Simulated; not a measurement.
# The ZnS/CdS superlattice along [001]: levels across the interface, part 2 of 4

How do the two sides of the ZnS/CdS superlattice along [001] line up? Spin–orbit coupling is left out of the bands throughout.

DFT, LDA, plane-wave PAW, default files, scalar-relativistic.

So far: Starting point; Relaxing the atoms.

### Step 3. Layer-resolved bands, DOS and potential

The main run: states along the in-plane path, weighed by the side they lie on, with the projected DOS and the planar potential.

Contents of input.yaml:

```yaml
crystal:
  lattice:
    - [3.8212050455, 0.0, 0.0]
    - [0.0, 3.8212050455, 0.0]
    - [0.0, 0.0, 22.8408821477]
  atoms:
    - { symbol: Zn, position: [0.0, 0.0, -0.0016094606] }
    - { symbol: S, position: [0.5, 0.0, 0.0551030264] }
    - { symbol: Zn, position: [0.5, 0.5, 0.1117326767] }
    - { symbol: S, position: [0.0, 0.5, 0.1683907513] }
    - { symbol: Zn, position: [0.0, 0.0, 0.2250011003] }
    - { symbol: S, position: [0.5, 0.0, 0.2816176303] }
    - { symbol: Zn, position: [0.5, 0.5, 0.3382235374] }
    - { symbol: S, position: [0.0, 0.5, 0.3943986777] }
    - { symbol: Cd, position: [0.0, 0.0, 0.4631225757] }
    - { symbol: S, position: [0.5, 0.0, 0.531404384] }
    - { symbol: Cd, position: [0.5, 0.5, 0.5997581832] }
    - { symbol: S, position: [0.0, 0.5, 0.6681708042] }
    - { symbol: Cd, position: [0.0, 0.0, 0.7365397985] }
    - { symbol: S, position: [0.5, 0.0, 0.8049537236] }
    - { symbol: Cd, position: [0.5, 0.5, 0.8733010608] }
    - { symbol: S, position: [0.0, 0.5, 0.9421256429] }
kpoints:
  mp_grid: { grid: [6, 6, 1] }
scf:
  occupations: { method: fermi_dirac, width: 0.02 }
  n_extra_bands: 18
hamiltonian:
  xc: lda
  pseudopotentials: { kind: paw }
output:
  forces: true
  stress: true
  write_potential: true
  volumetric_format: []
  dos:
    projected: true
    de: 0.05
    e_range: [-30, 12]
    nscf_kmesh: { grid: [10, 10, 2] }
    method: { smearing: { sigma: 0.1, scheme: gaussian } }
  eigenstates:
    kpoints:
      - [0.5, 0.5, 0.0]
      - [0.46428571, 0.46428571, 0.0]
      - [0.42857143, 0.42857143, 0.0]
      - [0.39285714, 0.39285714, 0.0]
      - [0.35714286, 0.35714286, 0.0]
      - [0.32142857, 0.32142857, 0.0]
      # [... 26 more points ...]
      - [0.5, 0.4, 0.0]
      - [0.5, 0.45, 0.0]
    e_range: [-8.0, 6.0]
    unfold:
      supercell_matrix: [[1, 0, 0], [0, 1, 0], [0, 0, 1]]
      layers: { axis: 3, edges: [0.11307, 0.29076, 0.60346, 0.79076] }
```

Launch:

```console
$ dft run input.yaml --threads 3 --pin off --max-ram 8192MiB --backend cpu --events-out ev --progress --plain --runs-dir out
```

Numbers of over 12 decimals in the logs are rounded to 6 here.

The log of the run:

```text
[...]
Crystal: 16 atoms, lattice volume = 333.514 Å³
Basis set: ecut = 420 eV, 6517 PW (Γ)
Bands: 106, of which v1, the nominal top of the filled ones, is band 88 counted from 1 (87 counted from 0)
Symmetry: 4 space group operations
[...]
k-points: 16 of 36
[...]
SCF iter   1: F=—  HF=-52424.092875 eV  |F-HF|=—  |Δ(HF+E_count)|=         —  Δρ=7.99e-3  dr2=2.09e-1  ethr=1.77e-3  ⟨swp⟩=6.1  Hψ=6198  notcnv=0  defer=38
[...]
SCF iter   9: F=-52424.028573 eV  HF=-52424.028573 eV  |F-HF|=1.40e-8  |Δ(HF+E_count)|=   1.54e-7  Δρ=2.11e-6  dr2=1.35e-8  ethr=5.68e-11  ⟨swp⟩=6.1  Hψ=10045  notcnv=0
SCF 1 converged in 9 iterations: F = -52424.028573 eV  dr2 = 1.35e-8
[...]
NSCF: frozen V_eff on 72 k-points
[...]
SCF converged after 9 iterations
Free energy (F): -52424.028573 eV
[...]
Internal energy: -52424.028573 eV  (E = F + TS)
E sigma→0 (E₀):  -52424.028573 eV
Fermi energy:    7.795521 eV
[...]
--- Forces (eV/Å), atoms counted from 1 ---
  atom   1  Zn    -0.00000000     0.00000000    -0.00096052
  atom   2  S     -0.00000000     0.00000000    -0.00368612
  atom   3  Zn     0.00000000     0.00000000     0.00150768
  atom   4  S     -0.00000000     0.00000000    -0.00538338
  atom   5  Zn    -0.00000000     0.00000000    -0.00079007
  atom   6  S     -0.00000000     0.00000000    -0.00701411
  atom   7  Zn     0.00000000     0.00000000     0.00034900
  atom   8  S     -0.00000000     0.00000000    -0.01809325
  atom   9  Cd    -0.00000000     0.00000000    -0.01499984
  atom  10  S      0.00000000     0.00000000     0.00812989
  atom  11  Cd     0.00000000     0.00000000     0.00689113
  atom  12  S     -0.00000000     0.00000000    -0.00411877
  atom  13  Cd     0.00000000     0.00000000     0.00498166
  atom  14  S     -0.00000000     0.00000000    -0.00395599
  atom  15  Cd     0.00000000     0.00000000     0.01780668
  atom  16  S      0.00000000     0.00000000     0.01930160
  max |Σ_I F_I| component: 3.44e-5 eV/Å
--- Stress (GPa, compression-positive) ---
        1.156125       0.000000       0.000000
        0.000000       1.172952       0.000000
        0.000000       0.000000      -0.045851
  P = ⅓ Tr σ = 0.7611 GPa (7.611 kbar)
--- Band table (eV; the first three rows and the last of 16) ---
  k-point 0: bands = [... 84 lower, 6.7776, 6.8913, 7.1675, 7.1678, 8.4081, 9.5750, 9.7688, 10.1878, ... 14 higher]
  k-point 1: bands = [... 84 lower, 6.6624, 6.7676, 6.8089, 7.1021, 9.3260, 9.8471, 10.2359, 10.6100, ... 14 higher]
  k-point 2: bands = [... 84 lower, 6.2708, 6.5021, 6.6884, 6.8934, 10.0099, 10.0378, 10.4019, 10.5242, ... 14 higher]
  k-point 15: bands = [... 84 lower, 4.7058, 4.7063, 4.7938, 4.8141, 10.1237, 10.1273, 10.9109, 10.9143, ... 14 higher]
```

It took 2.4 min on 3 threads of Intel Xeon at 2.80GHz (Skylake/Cascade Lake), shared host; peak memory 1.8 GiB.

Reading the cycles: dr2 is the Hartree energy of the density residual (eV), the measure of convergence; HF is the Harris–Foulkes estimate of the energy, which meets the free energy F at convergence.

Numbers from this step:

| Item | Value |
| --- | --- |
| gap on the k-mesh | 1.240 eV |
| zero of energy | valence-band maximum |
| share of occupied states in no projected shell | 0.0115 of the occupied states in the window |

A(k,E), total over k along the path and E. Zero: valence-band maximum.

Ten even steps from '0' (0.1 eV⁻¹) to '9' (23.8 eV⁻¹), each cell a mean:
```
11221112331211111210000000020123111
22122332222211111100000111103321222
33223221001232222211122100221222333
01210000100011211111211122011122110
11000000000111110101111111100000011
00000000000000000000000000000000000
00000000000000000000000000000000000
00000000000000000000000000000000000
00000000000000000000000000000000000
00000000000111111100000000000000000
00000000122232233233222222000000000
00000023233223432233444344531000000
00013432222333222121221122335430000
34553211223212222321111100123335653
75322232331111111012100011111333457
01112222101100000110101000000000110
22221111110001110001011011111112222
00111211111100000111211212222221000
22211100000000000000112111111111222
22111111000000000000010111100111122
89999988887788888888889999999999998
44444445455555555555554444445544444
```
Columns: k along the path (Å⁻¹) from 0 to 2.81; rows upwards: E (eV) from -7.07 to 5.34.

A(k,E), ZnS middle over k along the path and E. Zero: valence-band maximum.

Ten even steps from '_' (0.0 eV⁻¹) to '@' (8.3 eV⁻¹), each cell a mean:
```
____....__......::::________________..________________..____..::..____
....__....::::......::..__________..________________..__::::..____....
..........__________....::::..::::............______....__............
____..__________________..................______..____________________
__________________________......______________________________________
______________________________________________________________________
______________________________________________________________________
______________________________________________________________________
______________________________________________________________________
______________________________________________________________________
__________________........................____________________________
____________................::............::----==--::..______________
________..::......................__................::::::::..________
..::----..______..........::::....::....______________..::....----::..
==--............::::..............____..__________________::::::..--==
__..........::::..______________________..______________________..____
______________________________________________________________________
______......__....____________________..______________..........______
::--::........__________________________........____..........::::::::
::::::..........__..__________________......__..........__....::::::::
%%%%@@@@@@@@%%%%########%%%%%%%%%%%%%%####%%@@@@@@@@@@@@@@@@@@@@@@%%%%
::::------====++++++**************++******++==================----::::
```
Columns: k along the path (Å⁻¹) from 0 to 2.81; rows upwards: E (eV) from -7.07 to 5.34.

A(k,E), CdS middle over k along the path and E. Zero: valence-band maximum.

Ten even steps from '_' (0.01 eV⁻¹) to '@' (3.04 eV⁻¹), each cell a mean:
```
....::--::::..----==::==----==----==::......__________::..------::....
==------------::::..::..____________....::........__..__::::----======
++++==--**++==::..__..::--..__..::::..____......____::::::==::--++**++
....----......::::________::::::______....____..::....--==--====--....
::::..____________..........__......__..--==----::::--__________..::::
______________________::____..____....________________________________
________________________..______..____________________________________
__________________________......______________________________________
______________________________________________________________________
______________________..::--::::............__________________________
________________..::--====------==----------==**++**..________________
__________..::++++====----==**======++++**++--......%%**..____________
______::++**++==----==++++++==++==::--........::==--::::@@%%==..______
**##%%##==--::========::________..==--......::::____..::::++**%%@@%%**
%%**++======**::--::____....::....__..::....__..::::::....::::==++**%%
________::::::..____....__________......::..::________________________
******++::::..::....______......____....__::....::::::::::--==********
______..::--::::::......__________......------==========------..______
________________________............________........__________________
______________________________________________________________________
______________________________________________________________________
####****====::::..________________________..::........::++****##**####
```
Columns: k along the path (Å⁻¹) from 0 to 2.81; rows upwards: E (eV) from -7.07 to 5.34.

Peaks of A(k,E) at the labelled points: for each region the eleven nearest the zero at most, each over 6 % of that point's highest, less those above the energy where the solved bands run out; weight and spread sum the levels within three half widths or 0.3 eV, so near peaks share levels. Peaks of the spectral function, the first 40 of 94 rows:

| point | weight on | E (eV) | A (1/eV) | weight near the peak | rms spread of levels (eV) |
| --- | --- | --- | --- | --- | --- |
| M | total | -5.07 | 19.67 | 4 | 0.028 |
| M | total | -4.13 | 24.48 | 4 | 0.008 |
| M | total | -2.99 | 16.77 | 5 | 0.112 |
| M | total | -2.93 | 17.8 | 10 | 0.142 |
| M | total | -2.67 | 39.17 | 13 | 0.154 |
| M | total | -2.47 | 19.42 | 12 | 0.124 |
| M | total | -2.37 | 16.95 | 9 | 0.118 |
| M | total | 2.97 | 12.43 | 2 | 0.002 |
| M | total | 3.79 | 32.79 | 6 | 0.021 |
| M | total | 4.37 | 13.92 | 4 | 0.09 |
| M | total | 4.55 | 13.93 | 4 | 0.09 |
| M | ZnS middle | -5.05 | 8.919 | 1.563 | 0.023 |
| M | ZnS middle | -2.99 | 6.576 | 1.831 | 0.099 |
| M | ZnS middle | -2.93 | 6.34 | 2.069 | 0.121 |
| M | ZnS middle | -2.69 | 3.833 | 2.147 | 0.189 |
| M | ZnS middle | -2.59 | 2.953 | 1.567 | 0.115 |
| M | ZnS middle | -2.45 | 4.843 | 1.567 | 0.115 |
| M | ZnS middle | 2.95 | 1.656 | 0.265 | 0.002 |
| M | ZnS middle | 3.79 | 5.836 | 0.971 | 0.015 |
| M | ZnS middle | 4.37 | 1.284 | 0.68 | 0.075 |
| M | ZnS middle | 4.55 | 3.457 | 0.68 | 0.075 |
| M | ZnS middle | 5.17 | 2.688 | 0.5 | 0.024 |
| M | CdS middle | -6.87 | 7.139 | 1.443 | 0.035 |
| M | CdS middle | -4.15 | 8.145 | 1.323 | 0.006 |
| M | CdS middle | -2.67 | 8.637 | 2.433 | 0.118 |
| M | CdS middle | -2.37 | 4.606 | 2.506 | 0.124 |
| M | CdS middle | 2.95 | 2.885 | 0.464 | 0.002 |
| M | CdS middle | 3.79 | 7.027 | 1.174 | 0.016 |
| M | CdS middle | 4.37 | 3.895 | 0.787 | 0.078 |
| M | CdS middle | 4.55 | 1.574 | 0.787 | 0.078 |
| M | CdS middle | 5.17 | 1.495 | 0.272 | 0.023 |
| Γ | total | -2.11 | 13.05 | 2 | 0 |
| Γ | total | -1.75 | 13.49 | 2 | 0 |
| Γ | total | -1.39 | 16.04 | 6 | 0.094 |
| Γ | total | -1.29 | 17.21 | 6 | 0.094 |
| Γ | total | -1.17 | 15.44 | 6 | 0.094 |
| Γ | total | -0.47 | 16.88 | 5 | 0.073 |
| Γ | total | -0.39 | 17.46 | 5 | 0.073 |
| Γ | total | -0.29 | 9.819 | 7 | 0.192 |
| Γ | total | 0.01 | 13.07 | 3 | 0.13 |

The DOS has structure finer than the step of the table below, so its rows give means over 1 eV, whole bins alone (the curve runs from -15.2 to 5.81 eV). Peaks (eV: height): total -8.0: 56.8, -7.6: 62.6, -6.6: 60.4, -6.2: 62.7; S 3p -6.6: 5.86, -4.9: 6.34, -1.9: 14.0, -1.5: 13.3; Zn 3d -6.6: 53.5, -6.2: 60.7; Cd 4d -8.0: 51.8, -7.6: 60.7; S 3s -12.3: 27.6.

* holds the states left over by the projection beside any projected weight of its own, shared among the starred shells. DOS against E, zero at the valence-band maximum; means over each step; 7 of 9 lines; values in states/eV/cell:

| E (eV) | total | S 3p | Zn 3d | Cd 4d | S 3s | Cd 5s | Zn 4s |
| --- | --- | --- | --- | --- | --- | --- | --- |
| -14 | 0.0191 | 5.7e-5 | 0 | 0 | 0.0121 | 2.9e-4 | 0.00651 |
| -13 | 5.88 | 0.0353 | 0.0888 | 0.146 | 4.46 | 0.437 | 0.688 |
| -12 | 10.1 | 0.0249 | 0.255 | 0.585 | 8.65 | 0.318 | 0.222 |
| -11 | 0 | 0 | 0 | 0 | 0 | 0 | 0 |
| -10 | 0 | 0 | 0 | 0 | 0 | 0 | 0 |
| -9 | 0 | 0 | 0 | 0 | 0 | 0 | 0 |
| -8 | 33.1 | 1.64 | 0.169 | 30.9 | 0.0972 | 0.137 | 0.0456 |
| -7 | 22.4 | 1.82 | 13.6 | 6.27 | 0.358 | 0.115 | 0.205 |
| -6 | 24.6 | 0.868 | 23.0 | 0.238 | 0.204 | 0.0586 | 0.222 |
| -5 | 7.06 | 4.17 | 0.729 | 0.143 | 0.225 | 0.654 | 1.05 |
| -4 | 5.81 | 3.40 | 0.458 | 0.282 | 0.361 | 0.930 | 0.280 |
| -3 | 8.94 | 7.09 | 0.518 | 0.297 | 0.252 | 0.249 | 0.173 |
| -2 | 13.8 | 11.7 | 0.573 | 0.483 | 0.144 | 0.142 | 0.105 |
| -1 | 10.8 | 9.39 | 0.445 | 0.437 | 0.0587 | 0.0559 | 0.0333 |
| 0 | 1.53 | 1.35 | 0.0583 | 0.0772 | 0.00387 | 0.00397 | 0.00141 |
| 1 | 0.0164 | 0.00175 | 0 | 0 | 0.00489 | 0.00796 | 0.00158 |
| 2 | 0.328 | 0.0727 | 7.3e-4 | 0.00155 | 0.0697 | 0.144 | 0.0272 |
| 3 | 3.70 | 0.626 | 0.00561 | 0.00859 | 0.338 | 1.08 | 0.390 |
| 4 | 10.1 | 1.67 | 0.0210 | 0.0199 | 0.426 | 1.67 | 1.57 |
| 5 | 8.79 | 1.39 | 0.0152 | 0.0147 | 0.125 | 0.923 | 1.10 |

Sums over each group's atoms; a table of it gives point samples, which can step over narrow peaks. Table of DOS of the group by E, zero at the valence-band maximum; 7 of 14 lines; values in states/eV:

| E (eV) | other atoms: S 3p | other atoms: Zn 3d | other atoms: Cd 4d | other atoms: S 3s | ZnS middle: Zn 3d | CdS middle: Cd 4d | ZnS middle: S 3p |
| --- | --- | --- | --- | --- | --- | --- | --- |
| -14 | 0 | 0 | 0 | 0 | 0 | 0 | 0 |
| -13 | 0.0218 | 0.0319 | 0.0260 | 2.13 | 0.0136 | 0.00298 | 0.00794 |
| -12 | 0.00423 | 0.0982 | 0.131 | 2.34 | 0.0355 | 0.0398 | 7.9e-4 |
| -11 | 0 | 0 | 0 | 0 | 0 | 0 | 0 |
| -10 | 0 | 0 | 0 | 0 | 0 | 0 | 0 |
| -9 | 0 | 0 | 0 | 0 | 0 | 0 | 0 |
| -8 | 2.54 | 0.136 | 31.8 | 0.0584 | 0.00318 | 10.3 | 1.3e-4 |
| -7 | 0.243 | 0.790 | 3.60 | 0.369 | 0.379 | 1.89 | 0.0802 |
| -6 | 0.421 | 14.7 | 0.206 | 0.314 | 5.34 | 0.0115 | 0.0880 |
| -5 | 4.21 | 0.766 | 0.130 | 0.193 | 0.310 | 0.0275 | 1.00 |
| -4 | 2.37 | 0.324 | 0.209 | 0.263 | 0.0929 | 0.0742 | 0.239 |
| -3 | 5.79 | 0.409 | 0.228 | 0.171 | 0.141 | 0.0659 | 1.08 |
| -2 | 9.37 | 0.452 | 0.399 | 0.134 | 0.148 | 0.141 | 1.46 |
| -1 | 7.24 | 0.332 | 0.339 | 0.0403 | 0.115 | 0.113 | 1.11 |
| 0 | 0.532 | 0.0201 | 0.0336 | 4.9e-4 | 0.00572 | 0.0127 | 0.0539 |
| 1 | 2.0e-4 | 0 | 0 | 0.00100 | 0 | 0 | 0 |
| 2 | 0.0559 | 6.1e-4 | 0.00145 | 0.0469 | 1.0e-4 | 6.0e-4 | 0.00193 |
| 3 | 0.589 | 0.00444 | 0.00755 | 0.322 | 0.00112 | 0.00282 | 0.0279 |
| 4 | 1.31 | 0.0165 | 0.0153 | 0.292 | 0.00553 | 0.00502 | 0.203 |
| 5 | 0.873 | 0.0102 | 0.00906 | 0.0695 | 0.00365 | 0.00301 | 0.191 |

This run's widths, added to any smearing of the DOS itself: Gaussian 0.35 eV, Lorentzian 0.1 eV. Table of intensity by binding energy, zero at the valence-band maximum; values in % of the maximum within 13 eV:

| binding energy (eV) | 21.2 eV | 100 eV | 1486.7 eV | 5414.7 eV | 9251.7 eV |
| --- | --- | --- | --- | --- | --- |
| -1.0 | 0.660 | 0.0955 | 0.0650 | 0.0637 | 0.0628 |
| -0.5 | 1.25 | 0.158 | 0.100 | 0.0951 | 0.0914 |
| 0.0 | 8.34 | 0.862 | 0.488 | 0.415 | 0.354 |
| 0.5 | 37.4 | 3.78 | 2.03 | 1.75 | 1.53 |
| 1.0 | 68.6 | 6.94 | 3.61 | 3.14 | 2.83 |
| 1.5 | 86.1 | 8.72 | 4.52 | 4.10 | 3.86 |
| 2.0 | 86.0 | 8.80 | 4.62 | 4.57 | 4.69 |
| 2.5 | 75.3 | 7.92 | 4.20 | 4.52 | 5.00 |
| 3.0 | 54.0 | 6.12 | 3.35 | 4.03 | 4.82 |
| 3.5 | 24.8 | 3.43 | 2.32 | 3.71 | 5.10 |
| 4.0 | 26.1 | 3.91 | 2.97 | 5.75 | 8.69 |
| 4.5 | 36.5 | 5.59 | 3.84 | 7.76 | 12.1 |
| 5.0 | 36.2 | 6.29 | 3.89 | 7.28 | 11.1 |
| 5.5 | 10.4 | 4.36 | 2.25 | 2.28 | 2.76 |
| 6.0 | 26.0 | 50.0 | 20.2 | 10.2 | 7.97 |
| 6.5 | 62.9 | 95.8 | 38.5 | 18.0 | 12.6 |
| 7.0 | 26.2 | 19.8 | 21.0 | 18.9 | 15.9 |
| 7.5 | 68.5 | 17.9 | 73.4 | 73.7 | 57.9 |
| 8.0 | 87.6 | 19.5 | 82.0 | 81.9 | 63.7 |
| 8.5 | 7.06 | 1.79 | 6.34 | 6.31 | 4.95 |
| 9.0 | 1.36 | 0.486 | 1.18 | 1.19 | 0.986 |
| 9.5 | 0.698 | 0.293 | 0.595 | 0.634 | 0.565 |
| 10.0 | 0.447 | 0.214 | 0.389 | 0.464 | 0.461 |
| 10.5 | 0.319 | 0.182 | 0.310 | 0.446 | 0.503 |
| 11.0 | 0.243 | 0.191 | 0.319 | 0.591 | 0.748 |
| 11.5 | - | 0.323 | 0.552 | 1.32 | 1.81 |
| 12.0 | - | 4.16 | 7.27 | 20.1 | 28.3 |
| 12.5 | - | 12.1 | 22.0 | 62.6 | 89.8 |
| 13.0 | - | 2.67 | 4.82 | 14.9 | 22.0 |
| 13.5 | - | 0.496 | 0.895 | 2.70 | 3.99 |
| 14.0 | - | 0.119 | 0.198 | 0.490 | 0.686 |
| 14.5 | - | 0.0743 | 0.118 | 0.262 | 0.356 |
| 15.0 | - | 0.0547 | 0.0838 | 0.172 | 0.229 |

(Part 2 of 4 ends here.)

[Logs are printed without paths, hosts, clocks, repeated set-up lines and the standing remarks that a program may print on its own settings, such as how far it seeks lower states.]

[Hosts, paths, dates, database ids (printed as entryN), source tags and the programs' standing remarks are cut or masked in the printed files.]

[Maps of the electrostatic potential energy from the program leave out the sawtooth potential of an applied field or a dipole correction, so their vacuum need not be flat; work functions include it.]
